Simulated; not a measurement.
# C (Fd-3m): V_C-V_C, q = −2, part 2 of 2

One charge state (−2) of a complex in C (Fd-3m), run in a cell of 128 host atoms with 2 C taken out.

Plane-wave PAW DFT, PBEsol; relaxation and single points of a defect supercell at fixed charge in a uniform background.

So far: Set-up; Geometry, PBEsol.

## 3. Single point

Level of this step: plane-wave PAW DFT, PBEsol; single point of a charged defect supercell on the structure relaxed with PBEsol; PAW set soft_1.

The relaxed structure is kept and the sampling changed to a 2×2×2 shifted mesh. This run also reports how far each state near the gap is spread.

The sampling is now a 2×2×2 shifted mesh.

qm2.point/input.yaml

```yaml
crystal:
  checkpoint: "../qm2.relax.run"
  host: checkpoint
total_charge: -2
basis:
  ecutwfc: 420
  xc_grid: 2
hamiltonian:
  xc: pbesol
  pseudopotentials: { kind: paw, paw: { folder: soft_1 }, xc_functional: pbe }
kpoints:
  mp_grid: { grid: [2, 2, 2], shift: [0.5, 0.5, 0.5] }
scf:
  occupations: { method: fermi_dirac, width: 0.01 }
  max_iter: 80
output:
  forces: true
  eigenvalues: true
  charged_corrections:
    epsilon: 5.87
    static_epsilon: 5.87
    defect_position: [0.40625, 0.53125, 0.53125]
  eigenstates: { localisation: true }
  populations: true
checkpoint:
  read: "../qm2.relax.run"
  write: "../qm2.point.run"
  compress: false
  write_wavefunctions: false
  write_every: 100000
```

Run with:

```bash
$ dft run input.yaml --threads 4 --pin off --max-ram 15073MiB --backend cpu --events-out ev --progress --plain --runs-dir out
```

Numbers of over 12 decimals in the logs are rounded to 6 here.

The program printed:

```text
[...]
crystal.checkpoint: the structure is that of <dir>, a `relax` run, at its step 6: its result, under pbesol at a charge of -2 e; 126 atoms read, 0 with a starting moment; crystal.structure_sha256 for this input is
[...]
Crystal: 126 atoms, lattice volume = 718.100 Å³
Basis set: ecut = 420 eV, 14163 PW (Γ), exchange–correlation on 144×144×144 points (8 copies of the dense FFT grid, shifted against one another)
Bands: 379, of which v1, the nominal top of the filled ones, is band 253 counted from 1 (252 counted from 0)
Symmetry: 1 space group operations
[...]
k-points: 4 of 8 (time reversal used)
[...]
SCF iter   7: F=-31041.160196 eV  HF=-31041.160196 eV  |F-HF|=1.75e-8  |Δ(HF+E_count)|=   1.01e-8  Δρ=1.40e-6  dr2=2.19e-8  ethr=1.98e-11  ⟨swp⟩=13.2  Hψ=7087  notcnv=0
SCF 1 converged in 7 iterations: F = -31041.160196 eV  dr2 = 2.19e-8
[...]
SCF converged after 7 iterations
Free energy (F): -31041.160196 eV
[...]
Internal energy: -31041.159029 eV  (E = F + TS)
E sigma→0 (E₀):  -31041.159613 eV
Entropy (-TS):   -0.001166 eV (-0.009 meV/atom)
Fermi energy:    15.467838 eV
[...]
--- Forces (eV/Å), atoms counted from 1 ---
  atom   1  C      0.01797689     0.03619675     0.03376583
  atom   2  C     -0.02074698    -0.02091939    -0.02135681
  [... 43 atoms left out ...]
  atom  46  C      0.00943844     0.00011249    -0.00319221
  [... 5 atoms left out ...]
  atom  52  C      0.01042725    -0.00482930    -0.00430387
  atom  53  C      0.03704462     0.08092438     0.07927183
  atom  54  C     -0.29203271     0.05441665     0.38039521
  [... 5 atoms left out ...]
  atom  60  C     -0.28566029     0.37646212     0.05389005
  [... 16 atoms left out ...]
  atom  77  C      0.28712703    -0.38016958    -0.05829242
  [... 5 atoms left out ...]
  atom  83  C      0.29528473    -0.05539853    -0.37742545
  atom  84  C     -0.04525747    -0.07450989    -0.07657932
  atom  85  C     -0.00973023     0.00554552     0.00131585
  [... 5 atoms left out ...]
  atom  91  C     -0.00888546     0.00117375     0.00788253
  [... 35 atoms left out ...]
  max |Σ_I F_I| component: 2.27e-5 eV/Å
--- Charged-cell corrections in eV (Makov–Payne, q = -2.000 e, ε = 5.870) ---
[...]
E_corr1          = +1.582420  (monopole, q²α_M/2εL)
[...]
--- Band table (eV) ---
[...]
[... further k-points left out ...]
--- Löwdin populations: 126 sites ---
  site symbol       q [e]
     0      C      3.9973
     1      C      3.9972
  [... 43 atoms left out ...]
    45      C      3.9805
  [... 5 atoms left out ...]
    51      C      3.9805
    52      C      4.1235
    53      C      4.1317
  [... 5 atoms left out ...]
    59      C      4.1318
  [... 16 atoms left out ...]
    76      C      4.1318
  [... 5 atoms left out ...]
    82      C      4.1318
    83      C      4.1235
    84      C      3.9805
  [... 5 atoms left out ...]
    90      C      3.9805
  [... 35 atoms left out ...]
  spilling = 0.003586 (of n_electrons = 506.000000)
```

Wall time 1.9 min (4 threads of Arm Neoverse V2, shared host); peak memory 4.9 GiB.

Under PBEsol at a 2×2×2 shifted mesh the largest force component on this structure is 0.38 eV/Å, so it isn't at rest in these settings.

From eigenstates.tsv, first k-point; energies on the run's zero. The participation number counts the atoms that a state is spread over, of 126; bands count from 0.

```tsv
spin	band	energy (eV)	occupation	participation	largest share on	share
both	247	12.187	2.00	114.0	C84	0.01
both	248	12.664	2.00	117.2	C44	0.01
both	249	12.906	2.00	21.5	C77	0.09
both	250	12.927	2.00	81.3	C53	0.03
both	251	14.972	2.00	10.5	C53	0.20
both	252	15.080	2.00	10.9	C60	0.15
both	253	15.719	0.00	10.3	C53	0.20
both	254	16.023	0.00	9.9	C54	0.16
both	255	17.733	0.00	115.4	C118	0.01
both	256	17.752	0.00	110.8	C20	0.01
both	257	17.761	0.00	115.7	C43	0.01
```

Under PBEsol at the first k-point of a 2×2×2 shifted mesh, the highest filled state is spread over 11 of 126 atoms, and the lowest empty one, 0.64 eV above it, is spread over 10 of 126 atoms.

Valence electrons by atom (Löwdin), nearest atoms first, with the excess over far atoms of the same element, which can also hold differences between inequivalent host sites (the log counts sites from 0):

```tsv
atom	distance from the centre (Å)	electrons	excess
C84	1.99	4.124	0.126
C53	1.99	4.123	0.126
C60	2.00	4.132	0.134
C83	2.00	4.132	0.134
C77	2.01	4.132	0.134
C54	2.01	4.132	0.134
C91	2.60	3.980	-0.017
C52	2.61	3.980	-0.017
```

From the caveats of place-levels on the PBEsol run of this state at a 2×2×2 shifted mesh, each cut to its opening words:

- charge −2: it parts from the run at its places by a charge that spreads by about 1.5 Å along one vector (1.4 Å or more is wide), by its potential at epsilon 5.87, taken [...]

## 4. Outcome

| Quantity | Value |
| --- | --- |
| charge | −2 |
| total moment | none, the run has no spin polarisation |
| energy gained in the first finished relaxation of this state as set up | 8.46 eV, from the randomly displaced start |
| largest displacement from the ideal sites | 0.08 Å |
| atoms nearest to the centre | C 1.99, C 1.99, C 2.00, C 2.00, C 2.01, C 2.01 Å |
| highest filled state at the first k-point | spread over 11 of 126 atoms |
| lowest empty state at the first k-point | 0.64 eV above it, spread over 10 of 126 atoms |

In words: At charge −2 the cell relaxes by 8.46 eV from its start (a figure that depends in part on that start) in its first finished relaxation; after the last one (PBEsol) atoms stand up to 0.08 Å from the ideal sites; at the first k-point the highest filled state is spread over 11 of 126 atoms and the lowest empty one lies 0.64 eV above it. place-levels (PBEsol) holds charge −2 at 0 μB (lowest) and 2 μB (0.12 eV over the lowest), and puts (−1/−2) at 2.98 eV above the valence top, with a gap of 4.02 eV. The energy fell by 8.465 eV from the randomly displaced start; against the sites as typed, C83 ends farthest off, by 0.08 Å, once the mean shift is taken out. Against a neutral run at the same places, place-levels reads the difference in charge as wide (1.47 Å where it is widest against the cell, wide from 1.42 Å); the carrier so read can be that of either run. Limits: PBEsol makes the gap too small and tends to spread out bound carriers; force components of up to 0.38 eV/Å remain in a run at the final settings.

[Logs are printed without paths, hosts, clocks, repeated set-up lines and the standing remarks that a program may print on its own settings, such as how far it seeks lower states.]

[Hosts, paths, dates, database ids (printed as entryN), source tags and the programs' standing remarks are cut or masked in the printed files.]

[A defect's name tells the site on which it was built; relaxed atoms can leave that site.]

[For some hosts the program warned that the k-mesh of the response run may be too coarse for force constants and the static dielectric constant; such warnings are not shown here.]
